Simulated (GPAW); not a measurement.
# Sc K ELNES/XANES of Sc on a Y site in YB2 from DFT, part 2 of 3

What would an atomic-resolution core-loss or X-ray measurement see at and around this defect? System: Sc on a Y site in YB2.

GPAW 26.7.0; X-ray absorption from dipole matrix elements to empty bands, plane-wave PAW LDA.

So far. Step 3 (Ground state of the crystal): The mesh shows no gap, so the system is treated as a metal and the core electron is put at the Fermi level (neutral cell).

### 5. Spectrum with XCH, Sc atom 1

The holes are 6.6 Å apart. In GPAW the data set carries the hole's charge, so charge=0 means a charged cell and charge=-1 a neutral one. The excited electron is kept in the cell, where it fills the lowest empty states and screens the hole. After the field has converged, empty bands are computed with the density fixed and the dipole matrix elements are summed.

The absorber has 12 B at 2.68 Å (12-fold; the defect atom itself).

xas.py

```python
import numpy as np
from ase import Atoms
from ase.parallel import parprint, paropen
from gpaw import GPAW, PW, FermiDirac, Mixer, MixerDif, setup_paths
from gpaw.test import gen
setup_paths.insert(0, '.')
gen('Sc', name='fch1s', xcname='LDA', corehole=(1, 0, 1), write_xml=True)
from gpaw.mpi import world
world.barrier()

atoms = Atoms('ScY7B16',
    cell=[[6.6084, 0, 0],
     [-3.3042, 5.72304228, 0],
     [0, 0, 7.693]],
    scaled_positions=[[0, 0, 0],
     [0, 0, 0.5],
     [0, 0.5, 0],
     [0.5, 0, 0],
     [0, 0.5, 0.5],
     [0.5, 0, 0.5],
     [0.5, 0.5, 0],
     [0.5, 0.5, 0.5],
     [0.3289672, 0.1644836, 0.2474182],
     [0.3289672, 0.1644836, 0.7525818],
     [0.3333334, 0.6666666, 0.2486617],
     [0.8355164, 0.1644836, 0.2474184],
     [0.3333334, 0.6666666, 0.7513383],
     [0.8355164, 0.1644836, 0.7525816],
     [0.8355164, 0.6710328, 0.2474182],
     [0.8355164, 0.6710328, 0.7525818],
     [0.1644836, 0.3289672, 0.2474182],
     [0.1644836, 0.3289672, 0.7525818],
     [0.1644836, 0.8355164, 0.2474184],
     [0.6666666, 0.3333334, 0.2486617],
     [0.1644836, 0.8355164, 0.7525816],
     [0.6666666, 0.3333334, 0.7513383],
     [0.6710328, 0.8355164, 0.2474182],
     [0.6710328, 0.8355164, 0.7525818]],
    pbc=True)
atoms.calc = calc = GPAW(legacy_gpaw=True, mode=PW(400, force_complex_dtype=True), xc='LDA', setups={0: 'fch1s'},
    kpts={'size': (3, 3, 2), 'gamma': True}, occupations=FermiDirac(0.1),
    charge=-1, mixer=Mixer(0.1, 5, 50), maxiter=150,
    convergence={'density': 0.0001, 'eigenstates': 1e-6}, txt='scf.txt')
energy = atoms.get_potential_energy() + calc.get_reference_energy()
ef = calc.get_fermi_level()
out = dict(energy=energy, fermi=ef, forces=atoms.get_forces().tolist())
parprint(f'all-electron energy {energy:.4f} eV, Fermi level {ef:.4f} eV')
ev = np.array([[calc.get_eigenvalues(k, s) for k in range(len(calc.get_ibz_k_points()))] for s in range(calc.get_number_of_spins())])
out['homo'], out['lumo'], out['counts'] = ev[ev < ef].max(), ev[ev > ef].min(), sorted(set((ev < ef).sum((0, 2)).tolist()))
out['filled'] = (ev[:, 0] < ef).sum(1).tolist()

from ase.units import Ha
from gpaw.xas import dipole_matrix_elements
nb = int(calc.get_number_of_electrons() / 2) + 177
top, nb = nb, nb + 8 + nb // 12
nscf = calc.fixed_density(kpts={'size': (4, 4, 3), 'gamma': True}, nbands=nb,
    convergence={'bands': top, 'eigenstates': 5e-3}, maxiter=60, txt='nscf.txt')
cell = atoms.cell.array
ops = [cell.T @ U.T @ np.linalg.inv(cell.T) for U in nscf.wfs.kd.symmetry.op_scc]
E = np.arange(-6, 28, 0.1)
fwhm = np.interp(E, [4, 25], [0.9, 3.5])
Y, X, zero, highest = 0, 0, 1e9, 1e9
for spin in range(nscf.get_number_of_spins()):
    wfs = nscf.wfs
    mine = wfs.bd.get_slice()  # this rank's bands
    A = dipole_matrix_elements(wfs.setups[0])
    eps = np.zeros((wfs.kd.nibzkpts, nb))
    d = np.zeros((3, A.shape[1], wfs.kd.nibzkpts, nb), complex)
    for kpt in wfs.kpt_u:
        if kpt.s == spin and 0 in kpt.P_ani:
            eps[kpt.k, mine] = kpt.eps_n * Ha
            d[:, :, kpt.k, mine] = (kpt.weight * wfs.nspins / 2) ** 0.5 * np.inner(A, kpt.P_ani[0])
    world.sum(eps)
    world.sum(d)
    T = np.einsum('amkn,bmkn->abkn', d, d.conj()).real
    T = sum(np.einsum('ai,ijkn,bj->abkn', R, T, R) for R in ops) / len(ops)
    empty = eps > ef
    zero, highest = min(zero, eps[empty].min()), min(highest, eps[:, top - 1].min())
    lines = [(eps, T, empty)] if spin == 0 else lines + [(eps, T, empty)]
for eps, T, empty in lines:
    f = np.einsum('aakn->akn', T).reshape(3, -1)
    x = eps.ravel() - zero
    w = np.interp(x, E, fwhm) / 2.35482
    g = np.exp(-0.5 * ((E[:, None] - x) / w) ** 2) / (w * (2 * np.pi) ** 0.5)
    Y = Y + (f * empty.ravel()) @ g.T
    X = X + (f * ~empty.ravel()) @ g.T
out.update(E=E.round(2).tolist(), xas=Y.tolist(), xes=X.tolist(), zero=zero, valid=highest - zero, nk=len(eps), nb=nb)
for i in range(0, len(E), 10):
    parprint(f'{E[i]:7.2f}', *(f'{v:10.3e}' for v in Y[:, i]))
import json
with paropen('out.json', 'w') as f:
    json.dump(out, f)
```

Command:

```bash
OMP_NUM_THREADS=1 mpirun -n 4 gpaw python xas.py
```

Numbers of over 12 decimals in the logs are rounded to 6 here.

What it wrote:

```text
Input parameters:
  charge: -1
  convergence: {density: 0.0001,
                eigenstates: 1e-06}
  kpts: {gamma: True,
         size: (3, 3, 2)}
  maxiter: 150
  mixer: {backend: pulay,
          beta: 0.1,
          method: separate,
          nmaxold: 5,
          weight: 50}
  mode: {ecut: 400.0,
         force_complex_dtype: True,
         name: pw}
  occupations: {fixmagmom: False,
                name: fermi-dirac,
                width: 0.1}
  setups: {0: fch1s}

Initialize ...

[... PAW data sets ...]

Reference energy: -670753.118908  # eV

Spin-paired calculation

[... convergence settings ...]
Symmetries present (total): 4
  [... symmetry matrices ...]

18 k-points: 3 x 3 x 2 Monkhorst-Pack grid + [0.000000,0.000000,1/4]
10 k-points in the irreducible part of the Brillouin zone
       k-points in crystal coordinates                weights
   0:     0.00000000    0.00000000    0.00000000          1/18
   1:     0.00000000    0.00000000    0.50000000          1/18
   2:     0.00000000    0.33333333    0.00000000          2/18
   3:     0.00000000    0.33333333    0.50000000          2/18
   4:     0.33333333   -0.33333333    0.00000000          2/18
   5:     0.33333333   -0.33333333    0.50000000          2/18
   6:     0.33333333    0.00000000    0.00000000          2/18
   7:     0.33333333    0.00000000    0.50000000          2/18
   8:     0.33333333    0.33333333    0.00000000          2/18
   9:     0.33333333    0.33333333    0.50000000          2/18

Wave functions: Plane wave expansion
  Cutoff energy: 400.000 eV
  Number of coefficients (min, max): 5258, 5317
  Pulay-stress correction: 0.000000 eV/Ang^3 (de/decut=0.000000)
  Using FFTW library
  Wavefunction extrapolation:
    Improved wavefunction reuse through dual PAW basis

Occupation numbers: Fermi-Dirac:
  width: 0.1000  # eV

Eigensolver
   Davidson(niter=2)

Densities:
  Coarse grid: 32*32*36 grid
  Fine grid: 64*64*72 grid
  Total Charge: 0.000000

Density mixing:
  Method: separate
  Backend: pulay
  Linear mixing parameter: 0.1
  old densities: 5
  Width of damping distribution: 1.1
  Damping of long wavelength oscillations: 50

[... Hamiltonian set-up ...]
Number of atoms: 24
Number of atomic orbitals: 168
Number of bands in calculation: 87
Number of valence electrons: 137
Bands to converge: occupied

... initialized

Initializing position-dependent things.

Density initialized from atomic densities
Creating initial wave functions:
  87 bands from LCAO basis set

          B  B    B  B
            B       B
                B       B
         Y       Y
          B       B
           Y B     Y B
            B       B
                B       B
         Y       Y
           Sc      Y

Atomic positions and initial magnetic moments

Positions:
   0 Sc     0.000000    0.000000    0.000000    ( 0.0000,  0.0000,  0.0000)
   1 Y      0.000000    0.000000    3.846500    ( 0.0000,  0.0000,  0.0000)
   2 Y     -1.652100    2.861521    0.000000    ( 0.0000,  0.0000,  0.0000)
   3 Y      3.304200    0.000000    0.000000    ( 0.0000,  0.0000,  0.0000)
   4 Y     -1.652100    2.861521    3.846500    ( 0.0000,  0.0000,  0.0000)
   5 Y      3.304200    0.000000    3.846500    ( 0.0000,  0.0000,  0.0000)
   6 Y      1.652100    2.861521    0.000000    ( 0.0000,  0.0000,  0.0000)
[...]
21 B      3.304199    1.907681    5.780046    ( 0.0000,  0.0000,  0.0000)
  22 B      1.673740    4.781696    1.903388    ( 0.0000,  0.0000,  0.0000)
  23 B      1.673740    4.781696    5.789612    ( 0.0000,  0.0000,  0.0000)

Unit cell:
           periodic     x           y           z      points  spacing
  1. axis:    yes    6.608400    0.000000    0.000000    32     0.1788
  2. axis:    yes   -3.304200    5.723042    0.000000    32     0.1788
  3. axis:    yes    0.000000    0.000000    7.693000    36     0.2137

  Lengths:   6.608400   6.608400   7.693000
  Angles:   90.000000  90.000000 120.000000

Effective grid spacing dv^(1/3) = 0.1991

iter:   1  -215.288619
iter:   2  -199.216523   -0.30  -0.93
iter:   3  -193.598659   -1.19  -1.11
iter:   4  -197.134582   +0.06  -1.20
iter:   5  -189.006255   -0.85  -1.20
iter:   6  -189.128926   -2.09  -1.64
iter:   7  -189.855966   -1.22  -1.63
iter:   8  -189.040163   -1.83  -1.58
iter:   9  -188.994428   -2.32  -2.11
iter:  10  -188.945100   -2.87  -2.33
iter:  11  -188.952126c  -2.86  -2.48
iter:  12  -188.936008c  -3.77  -2.52
iter:  13  -188.932809c  -2.92  -2.64
iter:  14  -188.928743c  -4.20  -2.71
iter:  15  -188.928323c  -4.44  -3.16
iter:  16  -188.928382c  -5.51  -3.52
iter:  17  -188.928375c  -6.12c -3.81
iter:  18  -188.928386c  -6.76c -4.02c

Converged after 18 iterations.

Dipole moment: (-0.000000, -0.000000, 0.000000) |e|*Ang

Energy contributions relative to reference atoms: (reference = -670753.118908)

Kinetic:        +83.041268
Potential:      -72.694879
External:        +0.000000
XC:            -197.563886
Entropy (-ST):   -0.230523
Local:           -1.595627
SIC:             +0.000000
--------------------------
Free energy:   -189.043647
Extrapolated:  -188.928386

Showing only first 2 kpts
 Kpt  Band  Eigenvalues  Occupancy
  0    66      7.95127    1.97115
  0    67      7.95127    1.97115
  0    68      8.11759    1.85664
  0    69      8.81212    0.02464

  1    66      8.10904    1.86760
  1    67      8.10905    1.86760
  1    68      8.20624    1.68439
[...]
Fermi level: 8.37370

No gap
No difference between direct/indirect transitions

Forces in eV/Ang:
  0 Sc    0.00000    0.00000    0.00000
  1 Y     0.00000    0.00000    0.00000
  2 Y     0.00000    0.00000    0.00000
  3 Y     0.00000    0.00000    0.00000
  4 Y     0.00000    0.00000    0.00000
  5 Y     0.00000    0.00000    0.00000
  6 Y     0.00000    0.00000    0.00000
[...]
21 B    -0.00000    0.00000    0.13534
 22 B     0.15861    0.09158   -0.19976
 23 B     0.15861    0.09158    0.19976
Scalar-relativistic atomic LDA calculation for Sc (Scandium, Z=21)
Core hole in 1s state (1s occupation: 1.0)
600 radial gridpoints.
|------------------------------------------------|
|------------------------------------------------|
[... the atom generator's iteration count ...]

Energy contributions:
-------------------------
Kinetic:     +599.923904
XC:           -31.351934
Potential:  -1165.237108
-------------------------
Total:       -596.665138

state      eigenvalue         ekin         rmax
-----------------------------------------------
1s^1.0 :  -170.075968   218.559873        0.047
2s^2.0 :   -19.622389    39.292564        0.276
2p^6.0 :   -16.820642    39.107669        0.221
3s^2.0 :    -2.695770     8.374742        0.880
3p^6.0 :    -1.901345     7.380150        0.895
3d^1.0 :    -0.610272     4.556744        0.924
4s^2.0 :    -0.439327     1.272882        2.638
4p^0.0 :    -0.291045     0.931272        3.098
-----------------------------------------------
(units: Bohr and Hartree)

Generating PAW setup
Kinetic energy of the core from tauc = 534.299129
Cutoffs:
rc(s)=2.320
rc(p)=2.420
rc(d)=2.260
rc(vbar)=2.260
rc(comp)=2.320
rc(nct)=2.420

Kinetic energy of the core states: 531.791014
Charge: 1.0
Core electrons: 9.0
Valence electrons: 11.0
Pseudo-core charge: 0.000001
Shape function alpha=1.858
Pseudo-electron charge 4.365555
state    eigenvalue         norm
--------------------------------
3s(2) :    -2.695770     0.374397
4s(2) :    -0.439327     0.979167
3p(6) :    -1.901345     0.210513
4p(0) :    -0.291045     0.976764
3d(1) :    -0.610272     0.395350
*d    :     0.389728
--------------------------------

Diagonalizing with gridspacing h=0.050

state   all-electron     PAW
-------------------------------
3s:      -2.695770    -2.696238
3p:      -1.901345    -1.902305
3d:      -0.610272    -0.610960
*f:                   -0.029235
-------------------------------
all-electron energy -670942.0473 eV, Fermi level 8.3737 eV
[...]
25.00  5.719e-07  5.719e-07  3.067e-07
  26.00  5.311e-07  5.311e-07  3.622e-07
  27.00  5.263e-07  5.263e-07  4.339e-07
```

Run time: 3.2 min. Hardware: 4 MPI ranks of Arm Neoverse V2, shared host; peak memory 0.58 GiB.

The Sc K spectrum, Sc atom 1, excited-electron core hole (neutral cell) (energy from the lowest empty level; intensity scaled to a mean of 1 over the first 20 eV):

```
E (eV)  isotropic  ε ∥ x  ε ∥ z
  -2.0       0.00   0.00   0.00
  -1.5       0.00   0.00   0.00
  -1.0       0.00   0.00   0.00
  -0.5       0.01   0.01   0.00
   0.0       0.04   0.05   0.02
   0.5       0.06   0.07   0.05
   1.0       0.05   0.05   0.05
   1.5       0.05   0.06   0.03
   2.0       0.06   0.08   0.03
   2.5       0.12   0.13   0.12
   3.0       0.19   0.20   0.19
   3.5       0.20   0.22   0.16
   4.0       0.21   0.23   0.18
   4.5       0.26   0.24   0.31
   5.0       0.33   0.29   0.42
   5.5       0.39   0.31   0.55
   6.0       0.48   0.41   0.62
   6.5       0.64   0.64   0.63
   7.0       0.74   0.76   0.70
   7.5       0.78   0.76   0.82
   8.0       0.81   0.77   0.90
   8.5       0.81   0.80   0.82
   9.0       0.81   0.87   0.68
   9.5       0.89   1.01   0.64
  10.0       1.05   1.26   0.63
  10.5       1.25   1.58   0.60
  11.0       1.46   1.86   0.66
  11.5       1.64   1.99   0.93
  12.0       1.80   1.99   1.42
  12.5       1.97   1.97   1.97
  13.0       2.13   1.96   2.45
  13.5       2.25   1.95   2.85
  14.0       2.31   1.89   3.13
  14.5       2.25   1.79   3.19
  15.0       2.10   1.67   2.98
  15.5       1.91   1.54   2.63
  16.0       1.69   1.40   2.29
  16.5       1.49   1.23   1.99
  17.0       1.30   1.08   1.72
  17.5       1.13   0.96   1.47
  18.0       1.01   0.89   1.27
  18.5       0.94   0.84   1.13
  19.0       0.91   0.83   1.07
  19.5       0.92   0.85   1.06
  20.0       0.95   0.90   1.05
  20.5       0.99   0.98   1.02
  21.0       1.03   1.07   0.95
  21.5       1.04   1.14   0.85
  22.0       1.03   1.18   0.74
  22.5       1.00   1.18   0.63
  23.0       0.95   1.15   0.55
  23.5       0.89   1.09   0.49
  24.0       0.85   1.04   0.47
  24.5       0.81   0.98   0.47
  25.0       0.79   0.93   0.50
  25.5       0.78   0.90   0.54
  26.0       0.78   0.87   0.59
  26.5       0.78   0.85   0.65
  27.0       0.81   0.86   0.71
  27.5       0.86   0.90   0.78
```

Main maxima below 27 eV (height): 14.0 eV (2.31) and 21.6 eV (1.04). A K edge sees empty p states. The first eV above the zero hold little dipole weight, as the lowest empty bands are of d character; the main edge, of 4p character, rises through 0.6 near 6 eV above the zero.

The total-energy difference is 4492.92 eV. One term is added: -21.68 eV, since the hole is spin-paired here and a spin-polarised one costs that much less in the free atom (computed apart). The photon energy is then 4471.24 eV. The tabulated edge of the element is 4492 eV. The functional leaves an error in such absolute values: in the free atom LDA prices this hole 12.5 eV below PBE (computed apart), and PBE is itself good to a few eV.

### 6. Cell without a hole, the energy reference

The absorbing element, whose data set is made anew, changes for the next run, so it gets a reference energy of its own.

scf.py

```python
import numpy as np
from ase import Atoms
from ase.parallel import parprint, paropen
from gpaw import GPAW, PW, FermiDirac, Mixer, MixerDif, setup_paths
from gpaw.test import gen
setup_paths.insert(0, '.')
gen('B', name='nch1s', xcname='LDA', corehole=(1, 0, 0), write_xml=True)
from gpaw.mpi import world
world.barrier()

atoms = Atoms('ScY7B16',
    cell=[[6.6084, 0, 0],
     [-3.3042, 5.72304228, 0],
     [0, 0, 7.693]],
    scaled_positions=[[0, 0, 0],
     [0, 0, 0.5],
     [0, 0.5, 0],
     [0.5, 0, 0],
     [0, 0.5, 0.5],
     [0.5, 0, 0.5],
     [0.5, 0.5, 0],
     [0.5, 0.5, 0.5],
     [0.3289672, 0.1644836, 0.2474182],
     [0.3289672, 0.1644836, 0.7525818],
     [0.3333334, 0.6666666, 0.2486617],
     [0.8355164, 0.1644836, 0.2474184],
     [0.3333334, 0.6666666, 0.7513383],
     [0.8355164, 0.1644836, 0.7525816],
     [0.8355164, 0.6710328, 0.2474182],
     [0.8355164, 0.6710328, 0.7525818],
     [0.1644836, 0.3289672, 0.2474182],
     [0.1644836, 0.3289672, 0.7525818],
     [0.1644836, 0.8355164, 0.2474184],
     [0.6666666, 0.3333334, 0.2486617],
     [0.1644836, 0.8355164, 0.7525816],
     [0.6666666, 0.3333334, 0.7513383],
     [0.6710328, 0.8355164, 0.2474182],
     [0.6710328, 0.8355164, 0.7525818]],
    pbc=True)
atoms.calc = calc = GPAW(legacy_gpaw=True, mode=PW(400, force_complex_dtype=True), xc='LDA', setups={11: 'nch1s'},
    kpts={'size': (3, 3, 2), 'gamma': True}, occupations=FermiDirac(0.1),
    charge=0, mixer=Mixer(0.1, 5, 50), maxiter=150,
    convergence={'density': 0.0001, 'eigenstates': 1e-6}, txt='scf.txt')
energy = atoms.get_potential_energy() + calc.get_reference_energy()
ef = calc.get_fermi_level()
out = dict(energy=energy, fermi=ef, forces=atoms.get_forces().tolist())
parprint(f'all-electron energy {energy:.4f} eV, Fermi level {ef:.4f} eV')
ev = np.array([[calc.get_eigenvalues(k, s) for k in range(len(calc.get_ibz_k_points()))] for s in range(calc.get_number_of_spins())])
out['homo'], out['lumo'], out['counts'] = ev[ev < ef].max(), ev[ev > ef].min(), sorted(set((ev < ef).sum((0, 2)).tolist()))
out['filled'] = (ev[:, 0] < ef).sum(1).tolist()
import json
with paropen('out.json', 'w') as f:
    json.dump(out, f)
```

Command:

```bash
OMP_NUM_THREADS=1 mpirun -n 4 gpaw python scf.py
```

What it wrote:

```text
Input parameters:
  convergence: {density: 0.0001,
                eigenstates: 1e-06}
  kpts: {gamma: True,
         size: (3, 3, 2)}
  maxiter: 150
  mixer: {backend: pulay,
          beta: 0.1,
          method: separate,
          nmaxold: 5,
          weight: 50}
  mode: {ecut: 400.0,
         force_complex_dtype: True,
         name: pw}
  occupations: {fixmagmom: False,
                name: fermi-dirac,
[...]
2s(2) :    -0.344821     1.005361
*s    :     0.655179
2p(1) :    -0.136481     0.982498
*p    :     0.863519
*d    :     0.000000
--------------------------------

Diagonalizing with gridspacing h=0.050

state   all-electron     PAW
-------------------------------
2s:      -0.344821    -0.345234
2p:      -0.136481    -0.136840
*d:                    0.041809
*f:                    0.072211
-------------------------------
all-electron energy -675434.9662 eV, Fermi level 8.4063 eV
[key lines of the parts left out:]
Converged after 16 iterations.
Dipole moment: (0.000000, 0.000000, 0.000000) |e|*Ang
Free energy:   -176.462780
Fermi level: 8.40631
```

The job ended after 38 s (4 MPI ranks; peak memory 0.31 GiB).

Reference energy: -675434.966 eV with the cores included.

(Part 2 of 3 ends here.)

[Banner, clock and machine lines of the logs are left out without a mark of their own.]

[Logs are printed without paths, hosts, clocks, repeated set-up lines and the standing remarks that a program may print on its own settings, such as how far it seeks lower states.]

[Hosts, paths, dates, database ids (printed as entryN), source tags and the programs' standing remarks are cut or masked in the printed files.]

[Lists of maxima count a maximum above −3 eV only where it reaches 4 % of the highest in the window and stands out from its surroundings by 2 % of it (1.5 % where it reaches 55 %); shoulders and weaker maxima are passed over, and of the rest the first, up to two pre-edge ones and the few strongest are named.]
